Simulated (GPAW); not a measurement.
**Cost against accuracy in the optics of BeSe**

Settings are changed, step by step, from a base run on BeSe. The cell comes from an older database entry, whose edges can differ from later determinations, mostly by under a per cent.

Program: GPAW 26.7.0. Level of theory: DFT, LDA, plane-wave PAW (GPAW data sets), scalar-relativistic, RPA, optical limit. Results are calculated unless marked as measured.

The database entry behind the starting cell differs from later determinations by our own check (about 1.3 % short), so it need not match the best structure at ambient conditions.

### 1. The structure

Symmetry: F-43m, No. 216, cubic system. Conventional cell: a = 5.070 Å, b = 5.070 Å, c = 5.070 Å, α = 90.00°, β = 90.00°, γ = 90.00°. Nearest to Se lie 4 Be at 2.20 Å. Nearest to Be lie 4 Se at 2.20 Å. Farther neighbours and most contacts between anions are not listed.

### 2. Ground state

First the ground state: is it a metal or has it a gap?

This step: DFT, LDA, plane-wave PAW (GPAW data sets), scalar-relativistic, ground state (GPAW 26.7.0).

Input file gs.py:

```python
from ase import Atoms
from ase.dft.bandgap import bandgap
from gpaw import GPAW, PW, FermiDirac

atoms = Atoms(['Se', 'Be'],
              cell=[[0.000000000000, 2.535000000000, 2.535000000000],
                    [2.535000000000, 0.000000000000, 2.535000000000],
                    [2.535000000000, 2.535000000000, 0.000000000000]],
              scaled_positions=[[0.750000000000, 0.750000000000, 0.750000000000],
                                [0.000000000000, 0.000000000000, 0.000000000000]],
              pbc=[True, True, True])
atoms.calc = GPAW(mode=PW(400), xc='LDA', kpts={'size': (8, 8, 8), 'gamma': True},
                  occupations=FermiDirac(0.05), maxiter=150, txt='gs.txt')
print('energy (eV)', atoms.get_potential_energy())
print('Fermi level (eV)', atoms.calc.get_fermi_level())
print('valence electrons', atoms.calc.get_number_of_electrons())
print('gap (eV)', bandgap(atoms.calc, output=None)[0])
print('direct gap (eV)', bandgap(atoms.calc, direct=True, output=None)[0])
atoms.calc.write('gs.gpw')
```

Launch:

```sh
$ OMP_NUM_THREADS=1 python gs.py
```

Numbers of over 12 decimals in the logs are rounded to 6 here.

The log of the run:

```text
__  _  _
 | _ |_)|_||  |
 |__||  | ||/\| - 26.7.0

Versions:
  Python: 3.12.14
  ASE:    3.29.0
  Numpy:  2.5.5
  Scipy:  1.18.1
  Libxc:  7.0.0

Input parameters:
  mode=PW(ecut=400.0),
  kpts=MonkhorstPack(size=(8, 8, 8), gamma=True),
  maxiter=150,
  occupations=Occupations(name='fermi-dirac', width=0.05, fixmagmom=False),
  xc=XC(name='LDA')

Diagonalizing LCAO Hamiltonian
Converting LCAO to pw mode

[...]
|          6 |        10.099 |     0.000 |
|          7 |        10.099 |     0.000 |

Gap: 2.384 eV
Transition (v -> c):
  (s=0, k=0, n=3, [0.00, 0.00, 0.00]) -> (s=0, k=24, n=4, [0.50, 0.50, 0.00])
Direct/indirect transitions are different
Direct gap: 4.496 eV
Transition at: (s=0, k=0, n=3, [0.00, 0.00, 0.00])

--- standard output ---
energy (eV) -9.980749
Fermi level (eV) 6.466074
valence electrons 8.0
gap (eV) 2.384261
direct gap (eV) 4.496197
[key lines of the parts left out:]
Converged in 9 steps
Free energy:      -9.980749
dipole moment: (-1.251572, -1.251572, -1.251572)  # |e|*Ang
```

Run time: 5.1 s. Hardware: 1 thread of Arm Neoverse V1, shared host; peak memory 0.12 GiB.

Read-outs, printed or worked out from the files:

* energy: -9.981 eV
* Fermi energy: 6.466 eV
* gap on the k-mesh: 2.384 eV
* direct gap on the mesh: 4.496 eV
* electrons: 8

There is a gap, 2.38 eV on this mesh (points off the mesh can give less), so no carriers' term is needed.

### 3. Bands for the response

At the fixed density, many empty bands are solved on the mesh of the response, since the spectrum sums over them.

This step: DFT, LDA, plane-wave PAW (GPAW data sets), scalar-relativistic, bands at fixed density (GPAW 26.7.0).

Input file nscf.py:

```python
from ase.dft.bandgap import bandgap
from gpaw import GPAW, FermiDirac

calc = GPAW('gs.gpw').fixed_density(kpts={'size': (16, 16, 16), 'gamma': True}, nbands=28, convergence={'bands': 22},
                                    occupations=FermiDirac(0.001), txt='nscf.txt')
print('gap (eV)', bandgap(calc, output=None)[0])
print('direct gap (eV)', bandgap(calc, direct=True, output=None)[0])
print('top band over the Fermi level (eV)', min(calc.get_eigenvalues(kpt=k)[21] for k in range(len(calc.get_ibz_k_points()))) - calc.get_fermi_level())
calc.write('full.gpw', mode='all')
```

Launch:

```sh
$ OMP_NUM_THREADS=1 python nscf.py
```

The log of the run:

```text
Diagonalizing LCAO Hamiltonian
Converting LCAO to pw mode
convergence criteria:
- Maximum integral of absolute [eigenst]ate change: 4e-08 eV^2 / valence electron
maximum number of iterations: 150

SCF iterations
|iter     |      energy | eigst |  dens |
|iter:   1||             | +3.22 |       |
|iter:   2||             | +1.55 |       |
|iter:   3||             | -0.70 |       |
|iter:   4||             | -2.23 |       |
|iter:   5||             | -3.93 |       |
|iter:   6||             | -5.23 |       |
|iter:   7||             | -6.67 |       |
|iter:   8||             | -7.48c|       |
SCF steps: 8
  __  _  _
 | _ |_)|_||  |
 |__||  | ||/\| - 26.7.0

Versions:
  Python: 3.12.14
  ASE:    3.29.0
  Numpy:  2.5.5
  Scipy:  1.18.1
  Libxc:  7.0.0

Input parameters:
  mode=PW(ecut=400.0),
  convergence={'bands': 22},
  gpts=array([18, 18, 18]),
  kpts=MonkhorstPack(size=(16, 16, 16), gamma=True),
  maxiter=150,
  nbands=28,
  occupations=Occupations(name='fermi-dirac', width=0.001, fixmagmom=False),
  parallel={},
  xc=XC(name='LDA')

--- standard output ---
gap (eV) 2.384261
direct gap (eV) 4.496197
top band over the Fermi level (eV) 27.167416
```

The job ended after 48 s (1 thread; peak memory 0.18 GiB).

### 4. Dielectric function, RPA

Local fields let the induced charge screen the field inside the cell, which as a rule lowers ε, most along directions where the density is uneven.

This step: DFT, LDA, plane-wave PAW (GPAW data sets), scalar-relativistic, RPA, optical limit (GPAW 26.7.0).

Input file df.py:

```python
from gpaw.response.df import DielectricFunction

df = DielectricFunction('full.gpw', frequencies={'type': 'nonlinear', 'domega0': 0.03, 'omega2': 8},
                        ecut=50,
                        eta=0.1,
                        nbands=22,
                        txt='df.txt')
for direction in ['x']:
    df.get_dielectric_function(xc='RPA', direction=direction, filename=f'df_{direction}.csv')
```

Launch:

```sh
$ OMP_NUM_THREADS=1 python df.py
```

The log of the run:

```text
Using integrator: PointIntegrator
NonLinearFrequencyDescriptor(from 0.000 to 49.084 eV, 463 points)
Nonperiodic BCs:  [False False False]
Using integrator: PointIntegrator
NonLinearFrequencyDescriptor(from 0.000 to 49.084 eV, 463 points)
Nonperiodic BCs:  [False False False]

Calculating chi0 body with:
    Ground state adapter containing:
    Number of spins: 1
    Number of kpoints: 4096
    Number of irreducible kpoints: 145
    Number of completely occupied states: 4
    Number of partially occupied states: 4

    Linear response parametrization:
    q_c: [0.0, 0.0, 0.0]
[...]
Calculating chi0 optical extensions with:
    Ground state adapter containing:
    Number of spins: 1
    Number of kpoints: 4096
    Number of irreducible kpoints: 145
    Number of completely occupied states: 4
    Number of partially occupied states: 4

    Linear response parametrization:
    Number of frequency points: 463
    Planewave cutoff: 50.0
    Number of bands: 22
    Number of planewaves: 27
    Broadening (eta): 0.1
Integrating chi0 head and wings.

Symmetries of q_c:
    Direct symmetries (Uq -> q): 24
    Indirect symmetries (TUq -> q): 24
In total 48 allowed symmetries.

145 groups of equivalent kpoints. 96.4599609375% reduction.

Integral kind: spectral function wings
```

It took 6.9 s on 1 thread; peak memory 0.19 GiB.

Read-outs, printed or worked out from the files:

```
electronic dielectric constant ε∞, mean over x, y and z (by symmetry where fewer were run) : 5.794
main peak of Im epsilon, first axis                                                        : 6.256 eV
```

Values under the direct gap are tails of Lorentzian lines. The Im ε, E ∥ x by photon energy; read off at these points:

photon energy (eV), Im ε, E ∥ x and a bar:
```
     0.00        0.0 
     0.50        0.0 
     1.00        0.0 
     1.50        0.0 
     2.00        0.1 
     2.50        0.1 
     3.00        0.1 
     3.50        0.2 
     4.00        0.3 
     4.50        1.0 ##
     5.00        4.2 #######
     5.50       10.1 #################
     6.00       14.9 #########################
     6.28       18.1 ##############################
     6.50       15.4 ##########################
     7.00        9.0 ###############
     7.50        9.7 ################
     8.00        6.4 ###########
     8.50        6.4 ###########
     9.00        3.7 ######
     9.50        3.9 ######
    10.00        3.3 #####
    10.50        1.7 ###
    11.00        2.2 ####
    11.50        2.2 ####
    12.00        1.5 ##
    12.50        1.3 ##
    13.00        1.5 ##
    13.50        1.1 ##
    14.00        1.1 ##
    14.50        0.9 #
    15.00        0.8 #
    15.50        0.7 #
    16.00        0.7 #
    16.50        0.6 #
    17.00        0.5 #
    17.50        0.5 #
    18.00        0.5 #
    18.50        0.4 #
    19.00        0.4 #
    19.50        0.5 #
```

The Im ε, E ∥ x has its highest peak at 6.28 eV. 

### 5. Long-range kernel, α = 0.35 with scissors of 1 eV

The long-range kernel −α/q² adds an attraction of electron and hole with one typed parameter; it suits continuum excitons, not bound series.

This step: DFT, LDA, plane-wave PAW (GPAW data sets), scalar-relativistic, linear-response TDDFT with the long-range kernel, α = 0.35, optical limit (GPAW 26.7.0).

Edit df.py of step 4 so:

```diff
@@ -6,4 +6,5 @@
                         nbands=22,
+                        eshift=1,
                         txt='df.txt')
 for direction in ['x']:
-    df.get_dielectric_function(xc='RPA', direction=direction, filename=f'df_{direction}.csv')
+    df.get_dielectric_function(xc='LR0.35', direction=direction, filename=f'df_{direction}.csv')
```

Launch:

```sh
$ OMP_NUM_THREADS=1 python df.py
```

The log of the run:

```text
Using integrator: PointIntegrator
NonLinearFrequencyDescriptor(from 0.000 to 49.084 eV, 463 points)
Nonperiodic BCs:  [False False False]
Using integrator: PointIntegrator
NonLinearFrequencyDescriptor(from 0.000 to 49.084 eV, 463 points)
Nonperiodic BCs:  [False False False]

Calculating chi0 body with:
    Ground state adapter containing:
    Number of spins: 1
    Number of kpoints: 4096
    Number of irreducible kpoints: 145
    Number of completely occupied states: 4
    Number of partially occupied states: 4

    Linear response parametrization:
    q_c: [0.0, 0.0, 0.0]
[...]
Calculating chi0 optical extensions with:
    Ground state adapter containing:
    Number of spins: 1
    Number of kpoints: 4096
    Number of irreducible kpoints: 145
    Number of completely occupied states: 4
    Number of partially occupied states: 4

    Linear response parametrization:
    Number of frequency points: 463
    Planewave cutoff: 50.0
    Number of bands: 22
    Number of planewaves: 27
    Broadening (eta): 0.1
Integrating chi0 head and wings.

Symmetries of q_c:
    Direct symmetries (Uq -> q): 24
    Indirect symmetries (TUq -> q): 24
In total 48 allowed symmetries.

145 groups of equivalent kpoints. 96.4599609375% reduction.

Integral kind: spectral function wings
```

Wall time 7 s (1 thread); peak memory 0.19 GiB.

Read-outs, printed or worked out from the files:

```
electronic dielectric constant ε∞, mean over x, y and z (by symmetry where fewer were run) : 5.796
main peak of Im epsilon, first axis                                                        : 6.537 eV
```

The runs together. The Im ε by photon energy; read off at these points:

```csv
photon energy (eV),base run,"long-range kernel, α = 0.35 with scissors of 1 eV"
0.0,0,0
1.0,0.0221,0.0183
2.0,0.0525,0.0418
3.0,0.110,0.0805
4.0,0.298,0.166
5.0,4.23,0.491
6.0,14.9,9.27
6.3,17.6,16.1
6.5,15.4,20.4
7.0,9.02,20.1
8.0,6.39,7.61
9.0,3.73,4.86
10.0,3.29,3.07
11.0,2.21,2.64
12.0,1.45,1.95
13.0,1.45,1.28
14.0,1.11,1.32
15.0,0.771,1.01
16.0,0.696,0.711
17.0,0.534,0.651
18.0,0.482,0.510
19.0,0.412,0.463
```

ε∞ hardly moves (5.794 to 5.796) and the main peak goes from 6.26 to 6.54 eV, at about the same cost with the bands' step included (this step alone took 7 s, against 6.9 s). Kernel and scissors change together here, so their effects are mixed.

### 6. One more variant

In this try the input is made faulty on purpose, to show what that does.

This step: DFT, LDA, plane-wave PAW (GPAW data sets), scalar-relativistic, RPA, optical limit (GPAW 26.7.0).

Input file df.py:

```python
from gpaw.response.df import DielectricFunction

df = DielectricFunction('full.gpw', frequencies={'type': 'nonlinear', 'domega0': 0.03, 'omega2': 8},
                        ecut=50,
                        eta=0.1,
                        nbands=82,
                        txt='df.txt')
for direction in ['x']:
    df.get_dielectric_function(xc='RPA', direction=direction, filename=f'df_{direction}.csv')
```

Launch:

```sh
$ OMP_NUM_THREADS=1 python df.py
```

The log of the run:

```text

--- standard output ---
[traceback left out]
AssertionError: (82, 28)
```

Elapsed: 1.4 s, on 1 thread; peak memory 0.12 GiB.

The run ended with an error.

The fault put into the input: more bands than the ground-state file holds.

The cure is to go back to the base run's input.

### 7. Scissors of 2 eV

The gap is opened by hand; the transitions move up and the static response falls.

Edit df.py of step 6 so:

```diff
@@ -5,3 +5,4 @@
                         eta=0.1,
-                        nbands=82,
+                        nbands=22,
+                        eshift=2,
                         txt='df.txt')
```

Launch:

```sh
$ OMP_NUM_THREADS=1 python df.py
```

The log of the run:

```text
Using integrator: PointIntegrator
NonLinearFrequencyDescriptor(from 0.000 to 49.084 eV, 463 points)
Nonperiodic BCs:  [False False False]
Using integrator: PointIntegrator
NonLinearFrequencyDescriptor(from 0.000 to 49.084 eV, 463 points)
Nonperiodic BCs:  [False False False]

Calculating chi0 body with:
    Ground state adapter containing:
    Number of spins: 1
    Number of kpoints: 4096
    Number of irreducible kpoints: 145
    Number of completely occupied states: 4
    Number of partially occupied states: 4

    Linear response parametrization:
    q_c: [0.0, 0.0, 0.0]
[...]
Calculating chi0 optical extensions with:
    Ground state adapter containing:
    Number of spins: 1
    Number of kpoints: 4096
    Number of irreducible kpoints: 145
    Number of completely occupied states: 4
    Number of partially occupied states: 4

    Linear response parametrization:
    Number of frequency points: 463
    Planewave cutoff: 50.0
    Number of bands: 22
    Number of planewaves: 27
    Broadening (eta): 0.1
Integrating chi0 head and wings.

Symmetries of q_c:
    Direct symmetries (Uq -> q): 24
    Indirect symmetries (TUq -> q): 24
In total 48 allowed symmetries.

145 groups of equivalent kpoints. 96.4599609375% reduction.

Integral kind: spectral function wings
```

It took 7.3 s on 1 thread; peak memory 0.19 GiB.

Numbers from this step:

* electronic dielectric constant ε∞, mean over x, y and z (by symmetry where fewer were run): 4.774
* main peak of Im epsilon, first axis: 8.258 eV

The runs together. Table of Im ε by photon energy; read off at these points:

```csv
photon energy (eV),base run,scissors of 2 eV
0.00,0,0
0.50,0.0106,0.00472
1.00,0.0221,0.00964
1.50,0.0356,0.0150
2.00,0.0525,0.0211
2.50,0.0756,0.0282
3.00,0.110,0.0370
3.50,0.170,0.0484
4.00,0.298,0.0636
4.50,0.971,0.0855
5.00,4.23,0.119
5.50,10.1,0.178
6.00,14.9,0.306
6.28,18.1,0.489
6.50,15.4,0.983
7.00,9.02,4.25
7.50,9.75,10.1
8.00,6.39,14.9
8.27,6.36,18.3
8.50,6.40,15.6
9.00,3.73,9.09
9.50,3.86,9.79
10.00,3.29,6.52
10.50,1.68,6.50
11.00,2.21,3.80
11.50,2.17,3.93
12.00,1.45,3.35
12.50,1.30,1.72
13.00,1.45,2.25
13.50,1.09,2.20
14.00,1.11,1.49
14.50,0.880,1.33
15.00,0.771,1.49
15.50,0.687,1.12
16.00,0.696,1.13
16.50,0.592,0.906
17.00,0.534,0.797
17.50,0.523,0.709
18.00,0.482,0.713
18.50,0.428,0.614
19.00,0.412,0.547
19.50,0.454,0.543
```

ε∞ goes from 5.79 to 4.77 and the main peak goes from 6.26 to 8.26 eV, at about the same cost with the bands' step included (this step alone took 7.3 s, against 6.9 s).

### 8. Fewer bands

Against step 4, at the same geometry, the band count changes.

How many empty bands does the window need?

Edit df.py of step 7 so:

```diff
@@ -5,4 +5,3 @@
                         eta=0.1,
-                        nbands=22,
-                        eshift=2,
+                        nbands=10,
                         txt='df.txt')
```

Launch:

```sh
$ OMP_NUM_THREADS=1 python df.py
```

The log of the run:

```text
Using integrator: PointIntegrator
NonLinearFrequencyDescriptor(from 0.000 to 29.679 eV, 391 points)
Nonperiodic BCs:  [False False False]
Using integrator: PointIntegrator
NonLinearFrequencyDescriptor(from 0.000 to 29.679 eV, 391 points)
Nonperiodic BCs:  [False False False]

Calculating chi0 body with:
    Ground state adapter containing:
    Number of spins: 1
    Number of kpoints: 4096
    Number of irreducible kpoints: 145
    Number of completely occupied states: 4
    Number of partially occupied states: 4

    Linear response parametrization:
    q_c: [0.0, 0.0, 0.0]
[...]
Calculating chi0 optical extensions with:
    Ground state adapter containing:
    Number of spins: 1
    Number of kpoints: 4096
    Number of irreducible kpoints: 145
    Number of completely occupied states: 4
    Number of partially occupied states: 4

    Linear response parametrization:
    Number of frequency points: 391
    Planewave cutoff: 50.0
    Number of bands: 10
    Number of planewaves: 27
    Broadening (eta): 0.1
Integrating chi0 head and wings.

Symmetries of q_c:
    Direct symmetries (Uq -> q): 24
    Indirect symmetries (TUq -> q): 24
In total 48 allowed symmetries.

145 groups of equivalent kpoints. 96.4599609375% reduction.

Integral kind: spectral function wings
```

Run time: 4.6 s. Hardware: 1 thread; peak memory 0.18 GiB.

Read-outs, printed or worked out from the files:

- electronic dielectric constant ε∞, mean over x, y and z (by symmetry where fewer were run): 5.749
- main peak of Im epsilon, first axis: 6.258 eV

The runs together. Table of Im ε by photon energy; read off at these points:

```csv
photon energy (eV),base run,fewer bands
0.00,0,0
0.50,0.0106,0.0105
1.00,0.0221,0.0219
1.50,0.0356,0.0352
2.00,0.0525,0.0519
2.50,0.0756,0.0747
3.00,0.110,0.109
3.50,0.170,0.167
4.00,0.298,0.294
4.50,0.971,0.963
5.00,4.23,4.17
5.50,10.1,9.86
6.00,14.9,14.5
6.28,18.1,17.8
6.50,15.4,15.2
7.00,9.02,8.86
7.50,9.75,9.56
8.00,6.39,6.45
8.50,6.40,6.55
9.00,3.73,3.85
9.50,3.86,4.00
10.00,3.29,3.58
10.50,1.68,1.81
11.00,2.21,2.38
11.50,2.17,2.37
12.00,1.45,1.65
12.50,1.30,1.49
13.00,1.45,-
13.50,1.09,-
14.00,1.11,-
14.50,0.880,-
15.00,0.771,-
15.50,0.687,-
16.00,0.696,-
16.50,0.592,-
17.00,0.534,-
17.50,0.523,-
18.00,0.482,-
18.50,0.428,-
19.00,0.412,-
19.50,0.454,-
```

ε∞ goes from 5.79 to 5.75 and the main peak stays at 6.26 eV, at about the same cost with the bands' step included (this step alone took 4.6 s, against 6.9 s).

### 9. The ladder

Missteps, static runs and runs along another axis are left out of this table.

Times include the step that made the bands; memory is that of the last step alone.

Times are for 1 thread of Arm Neoverse V1, shared host. The series side by side:

```csv
no.,run,"electronic dielectric constant ε∞, mean over x, y and z (by symmetry where fewer were run)","main peak of Im epsilon, first axis (eV)",time,memory (GiB)
1,"dielectric function, RPA",5.794,6.256,55 s,0.19
2,"long-range kernel, α = 0.35 with scissors of 1 eV",5.796,6.537,55 s,0.19
3,scissors of 2 eV,4.774,8.258,56 s,0.19
4,fewer bands,5.749,6.258,53 s,0.18
```

### 10. Outcome

| Quantity | Value |
| --- | --- |
| electronic dielectric constant ε∞, mean over x, y and z (by symmetry where fewer were run) (RPA) | 5.79 |
| main peak of Im epsilon, first axis | 6.26 eV |

**Reading.** ε∞, missteps apart, moves most in “scissors of 2 eV” (-18 %). It changes by under 1 % in “fewer bands” and “long-range kernel, α = 0.35 with scissors of 1 eV”. On the mesh the gap is 2.38 eV and the least direct gap 4.50 eV, so on this mesh the band edges lie at different points. Across the runs of step 9 the electronic dielectric constant ε∞, mean over x, y and z (by symmetry where fewer were run) runs from 4.77 (scissors of 2 eV) to 5.80 (long-range kernel, α = 0.35 with scissors of 1 eV). In the base spectrum excitons and phonon-assisted transitions are missing; LDA gaps are as a rule too small, which pulls the onset down and ε∞ up. Long-range and bootstrap kernels model the attraction of electron and hole only roughly. The sum runs over mesh points, so small or evenly spaced maxima can still be ripples of the mesh.

[Machine, clock and banner lines and Python warnings are left out of the logs.]

[Logs are printed without paths, hosts, clocks, repeated set-up lines and the standing remarks that a program may print on its own settings, such as how far it seeks lower states.]

[Hosts, paths, dates, database ids (printed as entryN), source tags and the programs' standing remarks are cut or masked in the printed files.]
